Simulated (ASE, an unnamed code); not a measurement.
# Relaxing void in CaCrP2O7 (66 atoms)

How does void in CaCrP2O7 (66 atoms) relax, and what do bonds, charges and levels look like afterwards?

Calculated with the unnamed code; Kohn-Sham DFT, revPBE, PAW (set soft_2), plane waves.

## 1. The structure

The cell holds 66 atoms: 6 Ca, 6 Cr, 12 P and 42 O. Its edges and angles: a = 12.624 Å, b = 12.998 Å, c = 6.916 Å, α = 83.1°, β = 88.4°, γ = 67.7°. It derives from CaCrP2O7 (P-1, COD entry), repeated 2×2×1. P-1 (COD entry) CaCrP2O7 (cell 6.312, 6.499, 6.916, 83.12, 88.37, 67.72), 2 x 2 x 1 conventional cells, the 2 Ca, 2 Cr, 4 P, 14 O nearest the centre removed; not relaxed, displaced by a Gaussian of 0.02 Å. Nearest the centre at fractional (0.524, 0.508, 0.525): O26 at 4.00 Å, O46 at 4.04 Å, O28 at 4.11 Å, O42 at 4.28 Å, O13 at 4.28 Å, O66 at 4.34 Å, P40 at 4.35 Å, O49 at 4.40 Å.

What the set-up can't give: Without a Hubbard term or exact exchange, open shells on Cr are likely too delocalised.

## 2. Single point at the start

The forces at the start show how far the geometry lies from a minimum of this functional.

File input.yaml:

```yaml
crystal:
  lattice:
    - [12.624, 0.0, 0.0]
    - [4.92797, 12.0276, 0.0]
    - [0.19673, 0.81471, 6.86503]
  atoms:
    - { symbol: Ca, position: [0.35787, 0.13267, 0.3863] }
    - { symbol: Ca, position: [0.13976, 0.37086, 0.61633] }
    - { symbol: Cr, position: [0.13496, 0.05518, 0.15401], spin: 3.0 }
    - { symbol: P, position: [0.41337, 0.17892, 0.88415] }
    - { symbol: P, position: [0.08835, 0.32519, 0.11461] }
    - { symbol: P, position: [0.1174, 0.11056, 0.63114] }
    - { symbol: O, position: [0.37547, 0.10128, 0.77968] }
    - { symbol: O, position: [0.12388, 0.39882, 0.21985] }
    - { symbol: O, position: [0.02051, 0.19355, 0.76026] }
    - { symbol: O, position: [0.46295, 0.1244, 0.08258] }
    - { symbol: O, position: [0.03953, 0.37581, 0.91258] }
    - { symbol: O, position: [0.17786, 0.18664, 0.53787] }
    - { symbol: O, position: [0.32443, 0.31163, 0.45421] }
    - { symbol: O, position: [0.19289, 0.0089, 0.76761] }
    - { symbol: O, position: [0.06129, 0.07236, 0.47938] }
    - { symbol: O, position: [0.32996, 0.29577, 0.87748] }
    - { symbol: O, position: [0.16862, 0.20441, 0.12342] }
    - { symbol: Ca, position: [0.14172, 0.86759, 0.61861] }
    - { symbol: Cr, position: [0.13593, 0.55421, 0.15577], spin: 3.0 }
    - { symbol: Cr, position: [0.36557, 0.94183, 0.84235], spin: 3.0 }
    - { symbol: P, position: [0.08475, 0.82759, 0.11513] }
    - { symbol: P, position: [0.11713, 0.61429, 0.6326] }
    - { symbol: P, position: [0.38384, 0.88626, 0.36913] }
    - { symbol: O, position: [0.12653, 0.89754, 0.22761] }
    - { symbol: O, position: [0.0204, 0.68738, 0.76257] }
    - { symbol: O, position: [0.48264, 0.80738, 0.24092] }
    - { symbol: O, position: [0.03225, 0.87649, 0.91189] }
    - { symbol: O, position: [0.17743, 0.68695, 0.53562] }
    - { symbol: O, position: [0.19462, 0.5125, 0.76469] }
    - { symbol: O, position: [0.30872, 0.98884, 0.23507] }
    - { symbol: O, position: [0.06326, 0.56881, 0.48287] }
    - { symbol: O, position: [0.4353, 0.9292, 0.51295] }
    - { symbol: O, position: [0.32819, 0.79844, 0.87211] }
    - { symbol: O, position: [0.17063, 0.70303, 0.12135] }
    - { symbol: Ca, position: [0.86163, 0.1289, 0.3871] }
    - { symbol: Cr, position: [0.63917, 0.05474, 0.15253], spin: 3.0 }
    - { symbol: Cr, position: [0.86551, 0.44391, 0.84031], spin: 3.0 }
    - { symbol: P, position: [0.91205, 0.1794, 0.87944] }
    - { symbol: P, position: [0.61394, 0.11562, 0.63218] }
    - { symbol: P, position: [0.88318, 0.38522, 0.36726] }
    - { symbol: O, position: [0.87519, 0.10066, 0.78178] }
    - { symbol: O, position: [0.52184, 0.1888, 0.761] }
    - { symbol: O, position: [0.97952, 0.31166, 0.23751] }
    - { symbol: O, position: [0.96325, 0.12389, 0.08448] }
    - { symbol: O, position: [0.69393, 0.01238, 0.76681] }
    - { symbol: O, position: [0.80975, 0.48598, 0.22624] }
    - { symbol: O, position: [0.5642, 0.0699, 0.48415] }
    - { symbol: O, position: [0.93737, 0.42758, 0.51475] }
    - { symbol: O, position: [0.83116, 0.29581, 0.87497] }
    - { symbol: O, position: [0.66858, 0.20387, 0.12666] }
    - { symbol: Ca, position: [0.85257, 0.63396, 0.38405] }
    - { symbol: Ca, position: [0.64344, 0.86996, 0.61512] }
    - { symbol: Cr, position: [0.86367, 0.94347, 0.84586], spin: 3.0 }
    - { symbol: P, position: [0.91282, 0.67836, 0.8805] }
    - { symbol: P, position: [0.58818, 0.82167, 0.11856] }
    - { symbol: P, position: [0.88143, 0.88517, 0.36604] }
    - { symbol: O, position: [0.8737, 0.60289, 0.78247] }
    - { symbol: O, position: [0.62411, 0.89922, 0.22436] }
    - { symbol: O, position: [0.98245, 0.8088, 0.24208] }
    - { symbol: O, position: [0.96375, 0.62317, 0.08547] }
    - { symbol: O, position: [0.53562, 0.87618, 0.92095] }
    - { symbol: O, position: [0.8219, 0.81249, 0.45555] }
    - { symbol: O, position: [0.80775, 0.98834, 0.23405] }
    - { symbol: O, position: [0.93593, 0.93119, 0.51613] }
    - { symbol: O, position: [0.83287, 0.79135, 0.87574] }
    - { symbol: O, position: [0.66941, 0.70212, 0.12704] }
magnetization:
  spin_polarized: true
kpoints:
  mp_grid: { grid: [1, 1, 2] }
hamiltonian:
  xc: revpbe
scf:
  occupations: { method: fermi_dirac, width: 0.025 }
output:
  forces: true
  stress: true
  populations: true
  dos:
    method: { smearing: { sigma: 0.08 } }
    de: 0.1
    projected: { site_lists: { Ca: [Ca], Cr: [Cr], O: [O], P: [P] } }
  eigenvalues: true
```

Launch:

```sh
dft run input.yaml --threads 8 --pin off --max-ram 15872MiB --backend cpu --events-out ev --progress --plain --runs-dir out
```

Numbers of over 12 decimals in the logs are rounded to 6 here.

Output:

```text
Engine: dft, aarch64-unknown-linux-gnu
Pseudopotentials: kind: paw
Pseudopotential: Ca, paw, valence charge 10, recommended cutoff 420 eV (normal), Ca.paw
Pseudopotential: Cr, paw, valence charge 14, recommended cutoff 420 eV (normal), Cr.paw
Pseudopotential: P, paw, valence charge 5, recommended cutoff 420 eV (normal), P.paw
Pseudopotential: O, paw, valence charge 6, recommended cutoff 420 eV (normal), O.paw
[... 5 lines on functional and potentials left out ...]
Crystal: 66 atoms, lattice volume = 1042.362 Å³
Basis set: ecut = 420 eV, 20403 PW (Γ), exchange–correlation on 180×180×96 points (8 copies of the dense FFT grid, shifted against one another)
Bands: 303, of which v1, the nominal top of the filled ones, is band 228 counted from 1 (227 counted from 0)
Symmetry: 1 space group operations
Space group: P1 (ITA 1), of the structure as read, at distance tolerance 1.0e-4 Å
Magnetic group: BNS 1.1 (UNI 1), of the structure as read, at distance tolerance 1.0e-4 Å
k-points: 2
[... 13 lines on functional and potentials left out ...]
Initial density: superposition of atomic densities (chi_scale 0.1, normalization cell, long waves kept (reshape's long-wave potential 0.64 eV rms))
Starting moments: Σ|m| = 18 μB on 6 of 66 sites
Initial wavefunctions: pseudopotential atomic-orbital guess
Functional: x = revpbe(κ = 1.245, μ = 0.219515), c = pbe(β = 0.066725)
SCF iter   1: F=—  HF=-64249.816919 eV  |F-HF|=—  |Δ(HF+E_count)|=         —  Δρ=8.30e-2 (↑8.30e-2 ↓4.25e-2)  dr2=1.48e2  dr2_m=1.86e1  M=23.964 μB ∫|m|=27.147 μB  β_m=0.30  ethr=3.10e-3  ⟨swp⟩=10.0  Hψ=6407  notcnv=0  defer=154
Mixer restart at iter 1: flushing history
preconditioner: auto → none  [metal: Δε(μ)=0.049 eV  Ē_g=11.532 eV  σ=0.025 eV  W_gap=0.46  n_scr=236 (ndim 8)  ℏωp=21.8 eV  f_vac=0.184  D(μ)=18.80/eV (n_scr^D=96)  sad-step TF]
SCF iter   2: F=—  HF=-64228.714426 eV  |F-HF|=—  |Δ(HF+E_count)|=    2.11e1  Δρ=4.19e-2 (↑4.19e-2 ↓3.38e-2)  dr2=7.83e1  dr2_m=3.82e0  M=21.559 μB ∫|m|=24.807 μB  β_m=0.40  ethr=3.10e-3  ⟨swp⟩=3.2  Hψ=2430  notcnv=0  defer=231
SCF iter   3: F=—  HF=-64245.537964 eV  |F-HF|=—  |Δ(HF+E_count)|=    1.68e1  Δρ=6.41e-2 (↑6.41e-2 ↓5.52e-2)  dr2=2.86e2  dr2_m=5.58e0  M=23.378 μB ∫|m|=26.316 μB  β_m=0.27  ethr=3.10e-3  ⟨swp⟩=6.2  Hψ=2832  notcnv=0  defer=232  recentre
SCF iter   4: F=—  HF=-64224.952779 eV  |F-HF|=—  |Δ(HF+E_count)|=    2.06e1  Δρ=3.97e-2 (↑3.97e-2 ↓2.80e-2)  dr2=7.71e1  dr2_m=2.59e0  M=21.999 μB ∫|m|=25.725 μB  β_m=0.25  ethr=3.10e-3  ⟨swp⟩=3.5  Hψ=2663  notcnv=0  defer=231
SCF iter   5: F=—  HF=-64216.031071 eV  |F-HF|=—  |Δ(HF+E_count)|=    8.92e0  Δρ=3.00e-2 (↑3.00e-2 ↓1.82e-2)  dr2=4.19e1  dr2_m=1.52e0  M=20.180 μB ∫|m|=24.198 μB  β_m=0.25  ethr=3.10e-3  ⟨swp⟩=3.0  Hψ=2092  notcnv=0  defer=229
SCF iter   6: F=—  HF=-64218.851551 eV  |F-HF|=—  |Δ(HF+E_count)|=    2.82e0  Δρ=4.42e-2 (↑4.42e-2 ↓3.25e-2)  dr2=1.12e2  dr2_m=2.25e0  M=22.053 μB ∫|m|=26.367 μB  β_m=0.17  ethr=3.10e-3  ⟨swp⟩=3.2  Hψ=2051  notcnv=0  defer=233  recentre
SCF iter   7: F=—  HF=-64216.236379 eV  |F-HF|=—  |Δ(HF+E_count)|=    2.62e0  Δρ=1.93e-2 (↑1.93e-2 ↓1.67e-2)  dr2=3.00e1  dr2_m=3.36e-1  M=20.363 μB ∫|m|=24.042 μB  β_m=0.13  ethr=3.10e-3  ⟨swp⟩=2.2  Hψ=2032  notcnv=0  defer=232
SCF iter   8: F=—  HF=-64214.768355 eV  |F-HF|=—  |Δ(HF+E_count)|=    1.47e0  Δρ=2.21e-2 (↑2.21e-2 ↓1.28e-2)  dr2=1.47e1  dr2_m=1.10e0  M=18.548 μB ∫|m|=24.523 μB  β_m=0.19  ethr=3.10e-3  ⟨swp⟩=2.0  Hψ=1427  notcnv=0  defer=228
SCF iter   9: F=—  HF=-64216.343659 eV  |F-HF|=—  |Δ(HF+E_count)|=    1.58e0  Δρ=3.77e-2 (↑3.77e-2 ↓2.99e-2)  dr2=9.99e1  dr2_m=9.28e-1  M=22.266 μB ∫|m|=25.440 μB  β_m=0.12  ethr=3.10e-3  ⟨swp⟩=2.5  Hψ=1504  notcnv=0  defer=229  recentre
[...]
SCF iter  54: F=—  HF=-64215.825753 eV  |F-HF|=—  |Δ(HF+E_count)|=   3.19e-7  Δρ=1.23e-5 (↑1.23e-5 ↓4.36e-6)  dr2=1.53e-6  dr2_m=4.95e-7  M=18.000 μB ∫|m|=27.323 μB  β_m=0.27  ethr=3.94e-10  ⟨swp⟩=2.0  Hψ=2122  notcnv=0  defer=231
SCF iter  55: F=—  HF=-64215.825754 eV  |F-HF|=—  |Δ(HF+E_count)|=   2.83e-7  Δρ=7.25e-6 (↑7.25e-6 ↓2.97e-6)  dr2=2.24e-7  dr2_m=2.13e-7  M=18.000 μB ∫|m|=27.323 μB  β_m=0.48  ethr=3.36e-10  ⟨swp⟩=2.5  Hψ=2111  notcnv=0  defer=231
SCF iter  56: F=—  HF=-64215.825754 eV  |F-HF|=—  |Δ(HF+E_count)|=   2.74e-7  Δρ=5.68e-6 (↑5.68e-6 ↓1.49e-6)  dr2=3.65e-7  dr2_m=9.70e-8  M=18.000 μB ∫|m|=27.323 μB  β_m=0.49  ethr=4.92e-11  ⟨swp⟩=3.0  Hψ=2256  notcnv=0  defer=231
SCF iter  57: F=—  HF=-64215.825754 eV  |F-HF|=—  |Δ(HF+E_count)|=   9.04e-8  Δρ=7.70e-6 (↑7.70e-6 ↓1.13e-6)  dr2=1.45e-6  dr2_m=1.44e-7  M=18.000 μB ∫|m|=27.324 μB  β_m=0.35  ethr=4.92e-11  ⟨swp⟩=2.5  Hψ=2162  notcnv=0  defer=231  recentre
SCF iter  58: F=—  HF=-64215.825754 eV  |F-HF|=—  |Δ(HF+E_count)|=   1.13e-8  Δρ=5.76e-6 (↑5.76e-6 ↓1.02e-6)  dr2=1.07e-6  dr2_m=8.01e-8  M=18.000 μB ∫|m|=27.324 μB  β_m=0.25  ethr=4.92e-11  ⟨swp⟩=2.0  Hψ=2138  notcnv=0  defer=231
SCF iter  59: F=—  HF=-64215.825754 eV  |F-HF|=—  |Δ(HF+E_count)|=   1.75e-8  Δρ=1.42e-6 (↑1.42e-6 ↓6.66e-7)  dr2=1.57e-8  dr2_m=6.17e-9  M=18.000 μB ∫|m|=27.324 μB  β_m=0.28  ethr=4.92e-11  ⟨swp⟩=2.2  Hψ=1986  notcnv=0  defer=231
SCF iter  60: F=—  HF=-64215.825754 eV  |F-HF|=—  |Δ(HF+E_count)|=   4.37e-9  Δρ=1.12e-6 (↑1.12e-6 ↓3.63e-7)  dr2=8.77e-9  dr2_m=4.11e-9  M=18.000 μB ∫|m|=27.324 μB  β_m=0.47  ethr=3.44e-12  ⟨swp⟩=2.5  Hψ=1958  notcnv=0  defer=231
SCF iter  61: F=—  HF=-64215.825754 eV  |F-HF|=—  |Δ(HF+E_count)|=   7.66e-9  Δρ=2.59e-6 (↑2.59e-6 ↓3.08e-7)  dr2=1.24e-7  dr2_m=1.51e-8  M=18.000 μB ∫|m|=27.324 μB  β_m=0.42  ethr=1.92e-12  ⟨swp⟩=2.5  Hψ=2133  notcnv=0  defer=231
SCF iter  62: F=—  HF=-64215.825754 eV  |F-HF|=—  |Δ(HF+E_count)|=   2.61e-9  Δρ=1.26e-6 (↑1.26e-6 ↓1.89e-7)  dr2=4.77e-8  dr2_m=4.19e-9  M=18.000 μB ∫|m|=27.324 μB  β_m=0.30  ethr=1.92e-12  ⟨swp⟩=2.0  Hψ=2073  notcnv=0  defer=231  recentre
SCF iter  63: F=-64215.825754 eV  HF=-64215.825754 eV  |F-HF|=3.77e-8  |Δ(HF+E_count)|=  3.20e-10  Δρ=1.27e-6 (↑1.27e-6 ↓1.60e-7)  dr2=4.26e-8  dr2_m=3.95e-9  M=18.000 μB ∫|m|=27.324 μB  ethr=1.92e-12  ⟨swp⟩=18.8  Hψ=8117  notcnv=0
SCF 1 converged in 63 iterations: F = -64215.825754 eV  dr2 = 4.26e-8
  greatest PAW one-centre occupation: 1.000 electrons in one spin orbital (limit 2), on the Cr atom at site 19 (counted from 0), in its partial waves of l = 0
SCF converged after 63 iterations
Magnetization: 18.0000 μB (237.0000 up, 219.0000 down)
Absolute magnetization: 27.3644 μB (∫|ρ↑−ρ↓|, with the PAW one-centre terms)
Spin contamination: 3.9954 ħ² per cell (⟨S²⟩ above its minimum at these occupations)
Per-site moments (μB) at R_I (Å): [(0.00165952, 0.951035), (0.00407357, 0.978360), (3.014818, 0.846992), (0.000529158, 0.610581), (0.002078, 0.605942), [...]
Free energy (F): -64215.825754 eV
Harris-Foulkes:  -64215.825754 eV  (|F-HF|=3.77e-8)
Internal energy: -64215.768413 eV  (E = F + TS)
E sigma→0 (E₀):  -64215.797084 eV
Entropy (-TS):   -0.057340 eV (-0.869 meV/atom)
Fermi energy:    4.556913 eV
--- Per-component energies (eV) ---
  E_band       = -4582.780887
  E_kinetic    = 12099.961542
  E_local      = -64570.221754  (includes V_loc(G=0)·N_el)
  E_nonlocal   = 3239.577449
  E_hartree    = 27445.015676
  E_xc         = -5535.212429
  E_vxc        = -6807.358134  (∫ρ·V_xc dr)
  E_paw        = -25932.029884  (= ΣΔE_a)
  E_vpaw       = -3434.863189  (= ΣTr[D̂ρ^β])
  E_aug_tail   = 0.105282  (compensation charges beyond the density's cutoff)
  E_ewald      = -10961.590237
  E_core_change = -1.374057  (= ΣΔE_core)
  E_smearing   = -0.057340  (= −TS)
  E_closure    = -0.000000  (closes the sum)
  Σ components = -64215.825754   (vs F -64215.825754, Δ=0.00e0)
--- Forces (eV/Å), atoms counted from 1 ---
  atom   1  Ca     0.30968480     1.05154749     0.02070473
  atom   2  Ca     1.71140839    -0.07593202    -0.03359850
  atom   3  Cr     0.69264622     0.14333958     0.34211703
  atom   4  P     -0.97096863     1.82777164    -1.16267452
  atom   5  P     -2.22289520    -1.65315900    -0.02142662
  atom   6  P      2.03454565     2.70926439    -0.47060467
  atom   7  O     -0.97719227    -2.00056549    -0.51324845
  atom   8  O      2.62742652     2.53587521     1.33785409
  atom   9  O     -0.06310198    -0.60864259    -0.30170440
  atom  10  O      1.53997185    -1.32092849     2.71770997
  atom  11  O     -0.62729383     0.64581317    -1.37095493
  atom  12  O     -0.86051205    -0.73599938     0.70116963
  atom  13  O     -0.45029448     0.04691019    -0.16045901
  atom  14  O      0.20980951    -0.46660383     0.59540044
[...]
atom  65  O     -2.02930936     6.21847407    -0.14862517
  atom  66  O      1.42647574     0.00023522     0.15914247
  max |Σ_I F_I| component: 4.45e-5 eV/Å
--- Stress (GPa, compression-positive) ---
        3.652303      -1.743696       1.553497
       -1.743704       4.966641       0.859829
        1.553492       0.859852       5.539629
  P = ⅓ Tr σ = 4.7195 GPa (47.195 kbar)
--- Band table (eV) ---
  k-point 0 ↑: bands = ["-68.6409", "-68.6065", "-68.5940", "-68.5890", [... 287 levels ...], "11.3096", "11.3460", "11.4240", "11.5706", "11.5947", "11.6440", "11.7247", "11.7493", "11.7698", "11.8202", "11.8860", "11.9535"]
[...]
--- Löwdin populations: 66 sites ---
  site symbol       q [e]    m [muB]
     0     Ca      8.2871     0.0036
     1     Ca      8.2763     0.0055
     2     Cr     12.7967     3.6744
[...]
65      O      6.8621    -0.0096
  spilling = 0.014008 (of n_electrons = 456.000000)
```

Elapsed: 2.7 min, on 8 threads of Arm Neoverse V1, shared host; peak memory 5.2 GiB.

The run gave:

```
free energy                             : -64215.8258 eV
free energy per atom                    : -972.9671 eV/atom
SCF cycles                              : 63
pressure                                : 4.72 GPa
r.m.s. force component                  : 1.52 eV/Å
longest force                           : 6.543 eV/Å
Fermi energy                            : 4.557 eV
levels partly filled by over 2 per cent : 11
total moment                            : 18 μB
absolute moment                         : 27.36 μB
spilling of the projection              : 0.01401
```

The r.m.s. force component of 1.5 eV/Å and the pressure of 4.7 GPa set the starting point.

Neighbours are counted within 2.02 Å (O-P), 3.08 Å (O-Ca), 2.27 Å (O-Cr), cutoffs set anew for this text.

Length of the force by element and coordination:

| element | coordination | atoms | mean length of the force (eV/Å) | spread | least | most |
| --- | --- | --- | --- | --- | --- | --- |
| Ca | all | 6 | 1.26 | 0.359 | 0.739 | 1.71 |
| Ca | 6 | 1 | 0.739 | 0 | 0.739 | 0.739 |
| Ca | 7 | 3 | 1.33 | 0.291 | 0.962 | 1.67 |
| Ca | 8 | 2 | 1.40 | 0.308 | 1.10 | 1.71 |
| Cr | all | 6 | 1.38 | 1.02 | 0.565 | 3.04 |
| Cr | 3 | 2 | 0.572 | 0.0064 | 0.565 | 0.578 |
| Cr | 4 | 4 | 1.78 | 1.03 | 0.742 | 3.04 |
| O | all | 42 | 2.12 | 1.33 | 0.414 | 6.54 |
| O | 2 | 16 | 1.63 | 0.938 | 0.480 | 3.60 |
| O | 3 | 26 | 2.42 | 1.44 | 0.414 | 6.54 |
| P | all | 12 | 3.57 | 1.08 | 2.35 | 5.73 |
| P | 3 | 3 | 4.27 | 0.705 | 3.61 | 5.25 |
| P | 4 | 9 | 3.33 | 1.09 | 2.35 | 5.73 |

(Part 1 of 3 ends here.)

[Logs are printed without paths, hosts, clocks, repeated set-up lines and the standing remarks that a program may print on its own settings, such as how far it seeks lower states.]

[Hosts, paths, dates, database ids (printed as entryN), source tags and the programs' standing remarks are cut or masked in the printed files.]
